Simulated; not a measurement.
# Where V_B-Se_P puts its levels in the gap of BP (F-43m)

Charge states of V_B-Se_P in BP (F-43m), set against the band edges. Model: a cell of 54 host atoms with 1 site emptied and Se put on another atom's site.

Program: an electronic-structure code. Level of theory: place-levels on r2SCAN runs: charge-transition levels and formation energies with image-charge correction and potential alignment at the atomic sites; PAW set soft_1. Results are calculated unless marked as measured.

## 1. The starting structure

The cell holds 53 atoms: 26 B, 26 P and 1 Se. Its edges and angles: a = 9.623 Å, b = 9.623 Å, c = 9.623 Å, α = 60.0°, β = 60.0°, γ = 60.0°. It derives from BP (space group F-43m). Nearest the centre at fractional (0.625, 0.292, 0.625): Se22 at 0.98 Å, P24 at 2.47 Å, P40 at 2.47 Å, P28 at 2.47 Å, B41 at 2.47 Å, B45 at 2.47 Å, B29 at 2.47 Å, B5 at 3.35 Å.

Known beforehand: the electronic dielectric constant, 9.31, and the static one, 9.42, computed on the host (DFPT, PBEsol, on the r2SCAN cell), and a cell off the functional's own equilibrium shifts the ionic part.

The cell's shortest repeat is 9.6 Å.

## 2. The runs of each charge state

Levels follow from differences of total energies between charge states, each relaxed by itself.

Each atom starts 0.05 Å or so off its site in a random direction: a symmetric start keeps its symmetry, and would miss off-centre moves and Jahn–Teller distortions. Forces are taken on a 2×2×2 shifted mesh. The cell holds 3 electrons more than the neutral one, with a uniform background that keeps it neutral on the whole. The electron count is odd, so at least one spin is unpaired; this run locks the moment at 1 μB.

The sampling was tested on the host first: at the k-points planned (1x1x1 shifted 0.25 0.25 0.25) its energy lies 0.152 eV an atom from the dense-mesh value, so the final energies take a denser sampling.

One of the inputs; charge, spin and start change from state to state.

Contents of qm3_M1.relax/input.yaml:

```yaml
crystal:
  lattice:
    - [0.0, 6.80455623, 6.80455623]
    - [6.80455623, 0.0, 6.80455623]
    - [6.80455623, 6.80455623, 0.0]
  atoms:
    - { symbol: B, position: [0.0, 0.0, 0.0] }
    - { symbol: P, position: [0.25, 0.25, 0.25] }
[... 2 atom lines left out ...]
    - { symbol: B, position: [0.0, 0.0, 0.66666667] }
    - { symbol: P, position: [0.25, 0.25, 0.91666667] }
[... 2 atom lines left out ...]
    - { symbol: B, position: [0.0, 0.33333333, 0.33333333] }
    - { symbol: P, position: [0.25, 0.58333333, 0.58333333] }
    - { symbol: B, position: [0.0, 0.33333333, 0.66666667] }
[... 10 atom lines left out ...]
    - { symbol: Se, position: [0.58333333, 0.25, 0.58333333] }
[... 1 atom line left out ...]
    - { symbol: P, position: [0.58333333, 0.25, 0.91666667] }
    - { symbol: B, position: [0.33333333, 0.33333333, 0.0] }
    - { symbol: P, position: [0.58333333, 0.58333333, 0.25] }
[... 1 atom line left out ...]
    - { symbol: P, position: [0.58333333, 0.58333333, 0.58333333] }
    - { symbol: B, position: [0.33333333, 0.33333333, 0.66666667] }
[... 5 atom lines left out ...]
    - { symbol: B, position: [0.33333333, 0.66666667, 0.66666667] }
    - { symbol: P, position: [0.58333333, 0.91666667, 0.91666667] }
    - { symbol: B, position: [0.66666667, 0.0, 0.0] }
    - { symbol: P, position: [0.91666667, 0.25, 0.25] }
[... 1 atom line left out ...]
    - { symbol: P, position: [0.91666667, 0.25, 0.58333333] }
    - { symbol: B, position: [0.66666667, 0.0, 0.66666667] }
[... 3 atom lines left out ...]
    - { symbol: B, position: [0.66666667, 0.33333333, 0.33333333] }
[... 4 atom lines left out ...]
    - { symbol: B, position: [0.66666667, 0.66666667, 0.33333333] }
    - { symbol: P, position: [0.91666667, 0.91666667, 0.58333333] }
[... 1 atom line left out ...]
    - { symbol: P, position: [0.91666667, 0.91666667, 0.91666667] }
  host:
    repeats: [3, 3, 3]
    atoms:
      - { symbol: B, position: [0.0, 0.0, 0.0] }
      - { symbol: P, position: [0.75, 0.75, 0.75] }
total_charge: -3
basis:
  ecutwfc: 500
  xc_grid: 2
hamiltonian:
  xc: r2scan
  pseudopotentials: { kind: paw, paw: { folder: soft_1 } }
kpoints:
  mp_grid: { grid: [2, 2, 2], shift: [0.5, 0.5, 0.5] }
magnetization:
  spin_polarized: true
  initial_magnetization: 1
  spin_locking: { lock_magnetization: hard }
scf:
  occupations: { method: fixed }
  max_iter: 80
output:
  forces: true
  charged_corrections:
    epsilon: 9.31
    static_epsilon: 9.42
    defect_position: [0.625, 0.291667, 0.625]
relax:
  f_tol: 0.02
  max_steps: 80
  random_displacement: { amplitude: 0.05, seed: 3707 }
checkpoint:
  write: "../qm3_M1.relax.run"
  compress: false
  write_wavefunctions: true
  write_every: 100000
```

On the command line:

```sh
dft run input.yaml --threads 4 --pin off --max-ram 7536MiB --backend cpu --events-out ev --progress --plain --runs-dir out
```

The run of this state that the levels use, under r2SCAN:

Contents of qm3_M1.point/input.yaml:

```yaml
crystal:
  checkpoint: "../qm3_M1.relax.run"
  host: checkpoint
total_charge: -3
basis:
  ecutwfc: 500
  xc_grid: 2
hamiltonian:
  xc: r2scan
  pseudopotentials: { kind: paw, paw: { folder: soft_1 } }
kpoints:
  mp_grid: { grid: [2, 2, 2], shift: [0.5, 0.5, 0.5] }
magnetization:
  spin_polarized: true
  initial_magnetization: 1
  spin_locking: { lock_magnetization: hard }
scf:
  occupations: { method: fermi_dirac, width: 0.01 }
  max_iter: 80
output:
  forces: true
  eigenvalues: true
  charged_corrections:
    epsilon: 9.31
    static_epsilon: 9.42
    defect_position: [0.625, 0.291667, 0.625]
  eigenstates: { localisation: true }
  populations: true
  efg: {}
  band_densities: [{ bands: [v1, v1] }, { bands: [c1, c1] }]
  write_density: true
  write_potential: true
  volumetric_format: npy
checkpoint:
  read: "../qm3_M1.relax.run"
  write: "../qm3_M1.point.run"
  compress: false
  write_wavefunctions: false
  write_every: 100000
```

Relaxations under r2SCAN at a 2×2×2 shifted mesh; times on 4 threads of Arm Neoverse V1, shared host:

```
charge  moment (μB)  occupations        outcome  steps  largest displacement against the far atoms (Å)     time
    −3            1        fixed      converged      6                                            0.18    7 min
    −2            0        fixed      converged      5                                            0.20  2.5 min
    −2            2        fixed      converged      9                                            0.12   11 min
    −1            1        fixed      converged     11                                            0.14   13 min
     0            0        fixed  not converged      2                                               -    4 min
     0            0  fermi-dirac      converged      6                                            0.10  2.9 min
     0            2        fixed      converged      5                                            0.07  5.8 min
    +1            1        fixed      converged     11                                            0.07   13 min
```

Single points under r2SCAN at a 2×2×2 shifted mesh; times on 4 threads of Arm Neoverse V1, shared host:

```
charge  moment (μB)  occupations    outcome     time
    −3            1  fermi-dirac  converged     92 s
    −2            0  fermi-dirac  converged     26 s
    −2            2  fermi-dirac  converged  2.6 min
    −1            1  fermi-dirac  converged  2.2 min
     0            0  fermi-dirac  converged     30 s
     0            2  fermi-dirac  converged     67 s
    +1            1  fermi-dirac  converged  1.9 min
```

Distances (Å) from the ideal centre to the nearest atoms after relaxation with r2SCAN:

```
charge  moment (μB)       1.      2.      3.      4.      5.      6.
    −3            1  Se 0.82  P 2.42  P 2.42  P 2.42  B 2.52  B 2.52
    −2            0  Se 0.80  P 2.42  P 2.42  P 2.43  B 2.51  B 2.51
    −2            2  Se 0.86  P 2.46  P 2.46  P 2.46  B 2.53  B 2.53
    −1            1  Se 0.85  P 2.46  P 2.46  P 2.46  B 2.52  B 2.53
     0            0  Se 0.88  P 2.49  P 2.49  P 2.49  B 2.53  B 2.53
     0            2  Se 0.91  P 2.50  P 2.50  P 2.50  B 2.54  B 2.54
    +1            1  Se 0.92  P 2.54  P 2.54  B 2.54  P 2.54  B 2.54
```

## 3. Placing the levels, r2SCAN

A charged cell interacts with its images and the background, and its potential has another zero than the host's. place-levels removes the first by a point-charge model, screened by the static dielectric constant since the ions have relaxed around the charge, and the second by comparing potentials at atoms far from the defect.

The host is a run of the defect-free crystal in the same cutoffs, grids and k-points, so that basis and sampling errors cancel in part in the differences. The host is run in a cell of 2 atoms on a matching mesh. Its band edges are searched through the zone by a band path, so the gap is smaller than, or equal to, that on the mesh. Chemical potentials are energies per atom of B (alpha-rhombohedral (B12)), P (black phosphorus) and Se (trigonal (grey) selenium), run with the same functional and cutoff.

Contents of levels.point.yaml:

```yaml
host:
  run: host.point.run
states: [qm3_M1.point.run, qm2.point.run, qm2_M2.point.run, qm1_M1.point.run, q0.point.run, q0_M2.point.run, qp1_M1.point.run]
geometry_from:
  qm3_M1.point.run: qm3_M1.relax.run
  qm2.point.run: qm2.relax.run
  qm2_M2.point.run: qm2_M2.relax.run
  qm1_M1.point.run: qm1_M1.relax.run
  q0.point.run: q0.relax_smeared.run
  q0_M2.point.run: q0_M2.relax.run
  qp1_M1.point.run: qp1_M1.relax.run
  host.point.run: host.relax.run
chemical_potentials:
  B:
    energy: -156.554104
    dataset: <sha256 of the dataset>
  P:
    energy: -759.166194
    dataset: "<sha256 of the dataset>"
  Se:
    energy: -5478.140172
    dataset: "<sha256 of the dataset>"
epsilon: 9.31
static_epsilon: 9.42
vertical:
  - { from: qm3_M1.point.run, to: qm3_M1.point_neutral.run }
  - { from: qm2.point.run, to: qm2.point_neutral.run }
  - { from: qm2_M2.point.run, to: qm2_M2.point_neutral.run }
  - { from: qm1_M1.point.run, to: qm1_M1.point_neutral.run }
  - { from: qp1_M1.point.run, to: qp1_M1.point_neutral.run }
```

On the command line:

```sh
dft place-levels levels.point.yaml -- --threads 4 --pin off --max-ram 7536MiB
```

Numbers of over 12 decimals in the logs are rounded to 6 here.

The program printed:

```text
[... repeated set-up lines and file paths are left out, and long positions are rounded to six places ...]
(+1/0) 0.091 eV beneath the valence edge, in the valence band
(0/-1) 0.908 eV above the valence edge, 0.499 eV under the conduction edge
(-1/-2) 1.499 eV above the valence edge (+1.643 eV without the band-filling correction), in the conduction band; not on the lower envelope
(-2/-3) 1.470 eV above the valence edge (+2.643 eV without the band-filling correction), in the conduction band; not on the lower envelope
(-1/-3) 1.485 eV above the valence edge (+2.143 eV without the band-filling correction), in the conduction band: charges between them are lowest nowhere
formation energy of charge +1: +4.099 eV with the Fermi level at the valence edge
formation energy of charge 0: +4.008 eV with the Fermi level at the valence edge
formation energy of charge -1: +4.916 eV with the Fermi level at the valence edge
formation energy of charge -2: +6.415 eV with the Fermi level at the valence edge
formation energy of charge -3: +7.885 eV with the Fermi level at the valence edge
vertical -3 to 0: no energy, since no alignment is typed
  the change from vertical[0].from (qm3_M1.point.run) to vertical[0].to (qm3_M1.point_neutral.run): by its potential at epsilon 9.31 it stands at 0.634 0.300 0.635, with an rms radius of about 3.4 Å (2.0 2.0 2.0 Å across the planes of the cell's vectors); [...]
vertical -2 to 0: no energy, since no alignment is typed
  the change from vertical[1].from (qm2.point.run) to vertical[1].to (qm2.point_neutral.run): by its potential at epsilon 9.31 it stands at 0.637 0.304 0.637, with an rms radius of about 2.7 Å (1.6 1.6 1.6 Å across the planes of the cell's vectors); [...]
vertical -2 to 0: no energy, since no alignment is typed
[...]
of vertical[0].from (qm3_M1.point.run): its displacements don't fall off away from the defect: farther atoms stand 0.01 Å off the host's places. [...]
  vertical[0].to (qm3_M1.point_neutral.run): levels filled in part (TS 0.010 eV): its energy is of no whole electron's
  of vertical[0].to (qm3_M1.point_neutral.run): its displacements don't fall off away from the defect: farther atoms stand 0.01 Å off the host's places. [...]
  of vertical[1].from (qm2.point.run): its displacements don't fall off away from the defect: farther atoms stand 0.012 Å off the host's places. [...]
  vertical[1].to (qm2.point_neutral.run): levels filled in part (TS 0.010 eV): its energy is of no whole electron's
  of vertical[1].to (qm2.point_neutral.run): its displacements don't fall off away from the defect: farther atoms stand 0.012 Å off the host's places. [...]
  vertical[2].from (qm2_M2.point.run): levels filled in part (TS 0.004 eV): its energy is of no whole electron's
  of vertical[2].from (qm2_M2.point.run): its moments are held at its close (magnetization.spin_locking), by a field of 0.450 eV a Bohr magneton, and its energy and levels are of the state that this holds: a run that lets them go can end lower; [...]
  vertical[2].to (qm2_M2.point_neutral.run): levels filled in part (TS 0.009 eV): its energy is of no whole electron's
  vertical[3].from (qm1_M1.point.run): levels filled in part (TS 0.003 eV): its energy is of no whole electron's
  of vertical[3].from (qm1_M1.point.run): stability_check_not_made; of the run under geometry_from: band_overlap_at_count; [...]
  vertical[3].to (qm1_M1.point_neutral.run): levels filled in part (TS 0.009 eV): its energy is of no whole electron's
  of vertical[4].from (qp1_M1.point.run): its moments are held at its close (magnetization.spin_locking), by a field of 0.183 eV a Bohr magneton, and its energy and levels are of the state that this holds: a run that lets them go can end lower; [...]
  vertical[4].to (qp1_M1.point_neutral.run): levels filled in part (TS 0.009 eV): its energy is of no whole electron's
```

Elapsed: 0.77 s, on 4 threads of Arm Neoverse V1, shared host.

Levels between the charges placed, in eV above the valence top:

```
        gap (eV)  (+1/0)  (0/−1)  (−1/−2)  (−2/−3)
r2SCAN      1.41   -0.09    0.91     1.50     1.47
```

Corrections by state:

```
charge  moment (μB)  image terms and alignment (eV)  band filling (eV)  ε used  over the lowest of its charge, as the program ranks them, band filling apart (eV)
    +1          1.0                           0.121                  -    9.42                                                                              0.000
     0          0.0                           0.000                  -       -                                                                              0.000
    −1          1.0                           0.287                  -    9.42                                                                              0.000
    −2          0.0                           0.993             -0.144    9.42                                                                              0.000
    −3          1.0                           1.961             -1.317    9.42                                                                              0.000
     0          2.0                           0.000                  -       -                                                                              0.322
    −2          2.0                           0.892                  -    9.42                                                                              0.668
```

The charged structures listed were also run neutral, and place-levels reads from each pair, by the potential or the spins, how wide the charge is by which they differ; that can be the carrier of either run.

```
charge  rms radius (Å)  spread where it is widest against the cell (Å)  wide from (Å)  reading
    +1             2.4                                            1.43           1.36     wide
    −1             2.8                                            1.67           1.36     wide
    −2             2.7                                            1.56           1.36     wide
    −3             3.4                                            1.98           1.36     wide
```

The neutral runs of these pairs need not share the spin of the lowest neutral state, and very wide values only mean spread over the cell.

From the program's caveats on the states, each cut to its opening words:

- charge +1 (1 μB): it parts from the run at its places by a charge that spreads by about 1.4 Å along one vector (1.4 Å or more is wide), by its potential at epsilon 9.31, taken [...]
- charge +1 (1 μB): its moments are held at its close (magnetization.spin_locking), by a field of 0.183 eV a Bohr magneton, and its energy and levels are of the state that this [...]
- charge +1 (1 μB), −1 (1 μB), −3 (1 μB), 0 (2 μB), −2 (2 μB): flagged: stability check not made
- charge −1 (1 μB): it parts from the run at its places by a charge that spreads by about 1.7 Å along one vector (1.4 Å or more is wide), by its potential at epsilon 9.31, taken [...]
- charge −1 (1 μB): the far atoms show a dipole or second moment of the defect's charge, for which the correction takes or leaves out 0.13 eV: further moments aren't read, and the [...]
- charge −2: it parts from the run at its places by a charge that spreads by about 1.6 Å along one vector (1.4 Å or more is wide), by its potential at epsilon 9.31, taken [...]
- charge −2: a band-filling correction moves a carrier to the host's band edge, which changes its energy by -0.144 eV
- charge −2: its alignment with the host at atomic sites is doubtful: the mean over the far sites moves by +0.0588 eV from their farther parts to their nearer, more than [...]
- charge −2: the far atoms show a dipole or second moment of the defect's charge, for which the correction takes or leaves out 0.415 eV: further moments aren't read, and [...]
- charge −2: its displacements don't fall off away from the defect: farther atoms stand 0.012 Å off the host's places
- charge −3 (1 μB): it parts from the run at its places by a charge that spreads by about 2 Å along one vector (1.4 Å or more is wide), by its potential at epsilon 9.31, taken for [...]
- charge −3 (1 μB): a band-filling correction moves a carrier to the host's band edge, which changes its energy by -1.317 eV
- charge −3 (1 μB): its alignment with the host at atomic sites is doubtful: the mean over the far sites moves by +0.0528 eV from their farther parts to their nearer, more than [...]
- charge −3 (1 μB): the far atoms show a dipole or second moment of the defect's charge, for which the correction takes or leaves out 0.278 eV: further moments aren't read, and [...]

Chemical potentials of the elements' reference phases, run alike. Formation energy by charge state (elemental references; gap 1.41 eV):

```
charge  at valence top (eV)  at conduction bottom (eV)  correction included (eV)
    +1                 4.10                       5.51                      0.12
     0                 4.01                       4.01                      0.00
    −1                 4.92                       3.51                      0.29
    −2                 6.42                       3.60                      0.85
    −3                 7.89                       3.66                      0.64
```

| Fermi level (eV) | lowest formation energy (eV) |
| --- | --- |
| 0.00 | 4.01 |
| 0.13 | 4.01 |
| 0.26 | 4.01 |
| 0.38 | 4.01 |
| 0.51 | 4.01 |
| 0.64 | 4.01 |
| 0.77 | 4.01 |
| 0.90 | 4.01 |
| 1.02 | 3.89 |
| 1.15 | 3.76 |
| 1.28 | 3.64 |
| 1.41 | 3.51 |

## 4. Outcome

```yaml
gap_of_the_host: 1.41 eV (r2SCAN)
level_plus_1_over_0: 0.09 eV below the valence top
level_0_minus_1: 0.91 eV above the valence top
level_minus_1_minus_2: 1.50 eV above the valence top, past the conduction bottom, not a change between lowest states (1.64 eV above the valence top without the band-filling term)
level_minus_2_minus_3: 1.47 eV above the valence top, past the conduction bottom, not a change between lowest states (2.64 eV above the valence top without the band-filling term)
lowest_of_the_charges_placed_just_above_the_valence_top_0p02_ev: 0
lowest_of_the_charges_placed_just_below_the_conduction_bottom_0p02_ev: −1
lowest_formation_energy_at_mid_gap_of_the_charges_run_elemental_references: 4.01 eV
```

What this shows: Of the charges placed (−3, −2, −1, 0 and +1), the lowest changes at 0.91 eV (0/−1) above the valence top, in a gap of 1.41 eV. (+1/0) lies 0.09 eV from a band edge, less than the doubt on such levels. States placed: +1 at 1 μB; 0 at 0 μB and 2 μB; −1 at 1 μB; −2 at 0 μB and 2 μB; −3 at 1 μB. Other spin states or structures, where not listed, weren't placed. The program finds carriers beyond a band edge of the host and adds a band-filling term at charge −3 (-1.32 eV) and −2 (-0.14 eV); steps to such a charge show no bound level, and a defect level inside a band would be read the same way. The single points of charge −2, −1 and +1 ended up to 0.05 eV away from the relaxation's own energy, in another electronic state for which the structure isn't relaxed; levels and gains that use them carry that error. Corrections reach 2.0 eV, so the cell is small for these charges and their levels are rough. Se is taken at its element; compounds, which aren't counted here, bound the chemical potentials and would shift these formation energies. The program doubts the alignment of potentials for at least one state, a sign that the cell is small. What this leaves open: r2SCAN makes the gap too small and tends to spread out bound carriers.

[Logs are printed without paths, hosts, clocks, repeated set-up lines and the standing remarks that a program may print on its own settings, such as how far it seeks lower states.]

[Hosts, paths, dates, database ids (printed as entryN), source tags and the programs' standing remarks are cut or masked in the printed files.]

[Where a table of states has a column of steps, it counts the stored structures, which are thinned; the runs took as many ionic steps or more.]

[A defect's name tells the site on which it was built; relaxed atoms can leave that site.]

[For some hosts the program warned that the k-mesh of the response run may be too coarse for force constants and the static dielectric constant; such warnings are not shown here.]
